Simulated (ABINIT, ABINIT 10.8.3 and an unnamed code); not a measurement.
**Do two plane-wave codes agree on KI (Fm-3m)?**

At matched settings, how closely do two programs agree for KI (Fm-3m)?

Main program and level: ABINIT 10.8.3 and the unnamed code; PBE and many-body steps on it, plane waves.

Report form: the programs' logs are mostly left out.

## (1) Set-up

The structure is cubic, space group Fm-3m (No. 225). Conventional cell: a = 7.066 Å, b = 7.066 Å, c = 7.066 Å, α = 90.00°, β = 90.00°, γ = 90.00°. Nearest to K lie 6 I at 3.53 Å. Nearest to I lie 6 K at 3.53 Å. Farther neighbours and most contacts between anions are not listed.

The cell and positions come from the Crystallography Open Database and are kept as given unless a step says otherwise. Spin-orbit coupling is left out unless a step names it.

## (2) Empty states on the mesh, 4×4×4 mesh, 683 bands

This step: ABINIT 10.8.3; DFT, PBE, plane waves, norm-conserving pseudopotentials.

The sums over transitions need many empty states on a uniform mesh; this step solves for them.

run.abi reads:

```
acell 3*1.0 Angstrom
rprim 
  0.000000000000 3.532775000000 3.532775000000
  3.532775000000 0.000000000000 3.532775000000
  3.532775000000 3.532775000000 -0.000000000000
ntypat 2
znucl 19 53
natom 2
typat 1 2
xred 
  0.000000000000 0.000000000000 0.000000000000
  0.500000000000 0.500000000000 0.500000000000
pp_dirpath "pseudos"
pseudos "K.upf, I.upf"
ecut 33
ngkpt 4 4 4
nshiftk 1
shiftk 0 0 0
kptopt 1
chksymbreak 0
iscf -2
irdden 1
istwfk *1
nband 683
nbdbuf 62
tolwfr 1e-09
nstep 60
prtvol 0
indata_prefix "in"
outdata_prefix "out"
tmpdata_prefix "tmp"
```

The run is started by

```bash
> OMP_NUM_THREADS=1 mpirun -n 4 abinit run.abi > log
```

The job ended (4 MPI ranks of Arm Neoverse V1, shared host).

This step gave:

- gap: 3.962 eV
- k of the valence top: 0, 0, 0
- k of the conduction bottom: 0, 0, 0
- least direct gap: 3.962 eV
- k points computed: 8
- lowest point of the top converged band, above the valence top: 203.4941 eV

On this mesh the gap is 3.962 eV.

The density comes from a self-consistent run that is not shown.

## (3) Screening, 4×4×4 mesh, 258 bands, screening to 247.6 eV

The RPA dielectric matrix is built and inverted for each q.

This step: RPA screening on PBE, plane waves, norm-conserving pseudopotentials.

Changes to run.abi since step 2:

```diff
@@ -20,10 +20,11 @@
 chksymbreak 0
-iscf -2
-irdden 1
 istwfk *1
-nband 683
-nbdbuf 62
-tolwfr 1e-09
-nstep 60
-prtvol 0
+occopt 1
+irdwfk 1
+optdriver 3
+nband 258
+ecuteps 9.1
+inclvkb 2
+awtr 1
+symchi 1
 indata_prefix "in"
```

This step gave:

- ε∞ with local fields, on this mesh, along the program's q direction: 2.656
- the same without local fields: 3.276
- plasma frequency: 15.82 eV
- plane waves in the screening matrix: 749

Local fields lower ε∞ by 19 %.

## (4) ABINIT, norm-conserving, Godby-Needs plasmon pole

The self-energy is evaluated for the states that the input lists, and the levels follow from it, in one-shot runs by the linearised quasiparticle equation.

This step: G0W0 on PBE, plane waves, norm-conserving pseudopotentials.

Changes to run.abi since step 3:

```diff
@@ -23,8 +23,15 @@
 irdwfk 1
-optdriver 3
+optdriver 4
 nband 258
+gwcalctyp 0
+ecutsigx 33
+symsigma 1
+nkptgw 1
+kptgw 
+  0.0000000000 0.0000000000 0.0000000000
+bdgw 
+  6 12
 ecuteps 9.1
-inclvkb 2
-awtr 1
-symchi 1
+irdscr 1
+ppmodel 1
 indata_prefix "in"
```

Hardware: 4 MPI ranks.

This step gave:

| Quantity | Value |
| --- | --- |
| G0W0 gap on the points computed | 6.067 eV |
| starting gap on the mesh | 3.962 eV |
| k of the valence top | 0, 0, 0 |
| k of the conduction bottom | 0, 0, 0 |
| Z at the valence top | 0.808 |
| Z at the conduction bottom | 0.85 |
| least direct G0W0 gap on the computed points | 6.067 eV |

The gap on the mesh goes from 3.96 eV to 6.07 eV, a correction of +2.10 eV.

## (5) Screening, 4×4×4 mesh, 258 bands, screening to 247.6 eV

This step: RPA screening on PBE, plane waves, norm-conserving pseudopotentials.

Changes to run.abi since step 4:

```diff
@@ -23,15 +23,14 @@
 irdwfk 1
-optdriver 4
+optdriver 3
 nband 258
-gwcalctyp 0
-ecutsigx 33
-symsigma 1
-nkptgw 1
-kptgw 
-  0.0000000000 0.0000000000 0.0000000000
-bdgw 
-  6 12
 ecuteps 9.1
-irdscr 1
-ppmodel 1
+inclvkb 2
+awtr 1
+symchi 1
+gwcalctyp 2
+nfreqre 16
+freqremax 40 eV
+nfreqim 8
+spmeth 1
+nomegasf 120
 indata_prefix "in"
```

Numbers from this step:

```yaml
eps_infinity_with_local_fields_on_this_mesh_along_the_program_s_q_direction: 2.673
the_same_without_local_fields: 3.300
plasma_frequency: 15.82 eV
plane_waves_in_the_screening_matrix: 749
```

## (6) ABINIT, norm-conserving, contour deformation

This step: G0W0 on PBE, plane waves, norm-conserving pseudopotentials.

Changes to run.abi since step 5:

```diff
@@ -23,14 +23,15 @@
 irdwfk 1
-optdriver 3
+optdriver 4
 nband 258
+gwcalctyp 2
+ecutsigx 33
+symsigma 1
+nkptgw 1
+kptgw 
+  0.0000000000 0.0000000000 0.0000000000
+bdgw 
+  6 12
 ecuteps 9.1
-inclvkb 2
-awtr 1
-symchi 1
-gwcalctyp 2
-nfreqre 16
-freqremax 40 eV
-nfreqim 8
-spmeth 1
-nomegasf 120
+irdscr 1
+gwmem 01
 indata_prefix "in"
```

Numbers from this step:

```
G0W0 gap on the points computed              : 6.012 eV
starting gap on the mesh                     : 3.962 eV
k of the valence top                         : 0, 0, 0
k of the conduction bottom                   : 0, 0, 0
Z at the valence top                         : 0.796
Z at the conduction bottom                   : 0.843
least direct G0W0 gap on the computed points : 6.012 eV
```

Against G0W0 in ABINIT (4×4×4 mesh, 258 bands, screening to 247.6 eV, Godby-Needs plasmon pole), the gap moves by −0.055 eV.

## (7) the unnamed code, norm-conserving, Godby-Needs plasmon pole

This step: unnamed code; G0W0 on PBE, plane waves, norm-conserving pseudopotentials.

Now the one-shot GW correction: screening in the RPA, then the self-energy of the levels asked for.

input.yaml reads:

```yaml
crystal:
  lattice:
    - [0.0, 3.532775, 3.532775]
    - [3.532775, 0.0, 3.532775]
    - [3.532775, 3.532775, 0.0]
  atoms:
    - { symbol: K, position: [0.0, 0.0, 0.0] }
    - { symbol: I, position: [0.5, 0.5, 0.5] }
kpoints:
  mp_grid: { grid: [4, 4, 4] }
hamiltonian:
  xc: pbe
  pseudopotentials: { kind: nc, accuracy: standard }
scf:
  occupations: { method: fixed }
gw:
  n_empty_bands: 250
  ecut_chi: 247.62
  qp_bands: [v2, c2]
  qp_kpoints: [[0.0, 0.0, 0.0]]
  screening: { model: godby_needs }
  pair_densities: pseudo
  plasmon_pole_fit_frequency: 15.8172
basis:
  ecutwfc: 897.98
```

The run is started by

```bash
> dft run input.yaml --threads 4 --pin off --max-ram 14745MiB --backend cpu --events-out ev --progress --plain --runs-dir out
```

Elapsed: 39 s, on 4 threads; peak memory 1.8 GiB; 2.4 min of CPU time.

Numbers from this step:

| Property | Result |
| --- | --- |
| G0W0 gap on the points computed | 6.079 eV |
| starting gap on the mesh | 3.960 eV |
| Z at the valence top | 0.8048 |
| Z at the conduction bottom | 0.8490 |
| k of the valence top | 0, 0, 0 |
| k of the conduction bottom | 0, 0, 0 |
| gap by the linearised equation | 6.103 eV |

Against G0W0 in ABINIT (4×4×4 mesh, 258 bands, screening to 247.6 eV, Godby-Needs plasmon pole), the gap moves by +0.012 eV.

## (8) the unnamed code, PAW, contour deformation

This step: G0W0 on PBE, plane waves, PAW.

input.yaml, the sections that differ from step 7:

```yaml
hamiltonian:
  xc: pbe
gw:
  n_empty_bands: 250
  ecut_chi: 247.62
  qp_bands: [v2, c2]
  qp_kpoints: [[0.0, 0.0, 0.0]]
  screening: { model: contour_deformation }
# crystal, kpoints, scf: as in step 7
# basis: removed
```

The job ended after 54 s (4 threads; peak memory 0.75 GiB; 3.5 min of CPU time).

Numbers from this step:

```yaml
g0w0_gap_on_the_points_computed: 6.091 eV
starting_gap_on_the_mesh: 3.967 eV
z_at_the_valence_top: 0.8001
z_at_the_conduction_bottom: 0.8463
k_of_the_valence_top: 0, 0, 0
k_of_the_conduction_bottom: 0, 0, 0
gap_by_the_linearised_equation: 6.134 eV
```

Against G0W0 in ABINIT (4×4×4 mesh, 258 bands, screening to 247.6 eV, contour deformation), the gap moves by +0.079 eV.

## (9) the unnamed code, norm-conserving, contour deformation

This step: G0W0 on PBE, plane waves, norm-conserving pseudopotentials.

Changes to input.yaml since step 8:

```diff
@@ -12,2 +12,3 @@
   xc: pbe
+  pseudopotentials: { kind: nc, accuracy: standard }
 scf:
@@ -20 +21,4 @@
   screening: { model: contour_deformation }
+  pair_densities: pseudo
+basis:
+  ecutwfc: 897.98
```

The job ended after 50 s (4 threads; peak memory 1.1 GiB; 3.2 min of CPU time).

Numbers from this step:

```
G0W0 gap on the points computed : 6.062 eV
starting gap on the mesh        : 3.960 eV
k of the valence top            : 0, 0, 0
k of the conduction bottom      : 0, 0, 0
gap by the linearised equation  : 6.105 eV
```

Against G0W0 in ABINIT (4×4×4 mesh, 258 bands, screening to 247.6 eV, contour deformation), the gap moves by +0.050 eV.

## (10) Side by side

Times are wall times on the hardware named with each run, good to a factor of about two.

| run | mesh | bands | screening cutoff (eV) | DFT gap (eV) | gap on the mesh (eV) | direct (eV) | ε∞ used | time |
| --- | --- | --- | --- | --- | --- | --- | --- | --- |
| ABINIT, norm-conserving, Godby-Needs plasmon pole | 4×4×4 | 258 | 247.6 | 3.962 | 6.067 | 6.067 | 2.66 | - |
| ABINIT, norm-conserving, contour deformation | 4×4×4 | 258 | 247.6 | 3.962 | 6.012 | 6.012 | 2.67 | - |
| unnamed code, norm-conserving, Godby-Needs plasmon pole | 4×4×4 | 258 | 247.62 | 3.960 | 6.079 | - | 2.64 | 39 s |
| unnamed code, PAW, contour deformation | 4×4×4 | 263 | 247.62 | 3.967 | 6.091 | - | 2.64 | 54 s |
| unnamed code, norm-conserving, contour deformation | 4×4×4 | 258 | 247.62 | 3.960 | 6.062 | - | 2.64 | 50 s |

## (11) Outcome

```json
{
 "ABINIT, norm-conserving, Godby-Needs plasmon pole": "6.067 eV",
 "ABINIT, norm-conserving, contour deformation": "6.012 eV",
 "unnamed code, norm-conserving, Godby-Needs plasmon pole": "6.079 eV",
 "unnamed code, PAW, contour deformation": "6.091 eV",
 "unnamed code, norm-conserving, contour deformation": "6.062 eV",
 "known limits": "not at the basis limit; no spin-orbit coupling"
}
```

unnamed code, norm-conserving, Godby-Needs plasmon pole lies +0.012 eV from ABINIT, norm-conserving, Godby-Needs plasmon pole; the starts differ by −0.003 eV and the shifts by +0.014 eV. The unnamed code solves the quasiparticle equation for its root while ABINIT linearises it; linearised, the unnamed code gives 6.103 eV, +0.036 eV from ABINIT. The unnamed code, PAW, contour deformation lies +0.079 eV from ABINIT, norm-conserving, contour deformation; the starts differ by +0.004 eV and the shifts by +0.075 eV. The unnamed code solves the quasiparticle equation for its root while ABINIT linearises it; linearised, the unnamed code gives 6.134 eV, +0.122 eV from ABINIT. The unnamed code, norm-conserving, contour deformation lies +0.050 eV from ABINIT, norm-conserving, contour deformation; the starts differ by −0.003 eV and the shifts by +0.052 eV. The unnamed code solves the quasiparticle equation for its root while ABINIT linearises it; linearised, the unnamed code gives 6.105 eV, +0.093 eV from ABINIT. Rows with PAW differ in potentials and in the treatment of core-valence exchange; only pairs with norm-conserving files and the same frequency model test the programs themselves. The unnamed code builds its density on the GW mesh itself and its time holds the whole chain; ABINIT read a density from a denser mesh. Bands and cutoff are finite, so the gap is not at the basis limit. The miss can reach some tenths of an eV and take either sign; the mesh is an error of its own. In the G0W0 runs levels were corrected at 1 k point alone, so a gap called «on the mesh» is the least over those, and an edge elsewhere would be missed. The many-body steps are scalar-relativistic: spin-orbit coupling is not in them.

[Paths, hosts, dates, memory and timing lines, banners, echoed tables and standing remarks are left out of the program output.]

[Logs are printed without paths, hosts, clocks, repeated set-up lines and the standing remarks that a program may print on its own settings, such as how far it seeks lower states.]

[Runs of the session that timed out or met a known fault of the program may be left out.]

[Hosts, paths, dates, database ids (printed as entryN), source tags and the programs' standing remarks are cut or masked in the printed files.]

[G0W0 gaps are taken among the corrected bands and points alone; a level outside them can change the order at an edge.]

[Where the unnamed code stands beside ABINIT at settings called matched, ABINIT's density can come from a denser mesh and the files from another edition; pairs whose starting gaps differed by over 0.03 eV were left out, so agreement reads better than it is.]
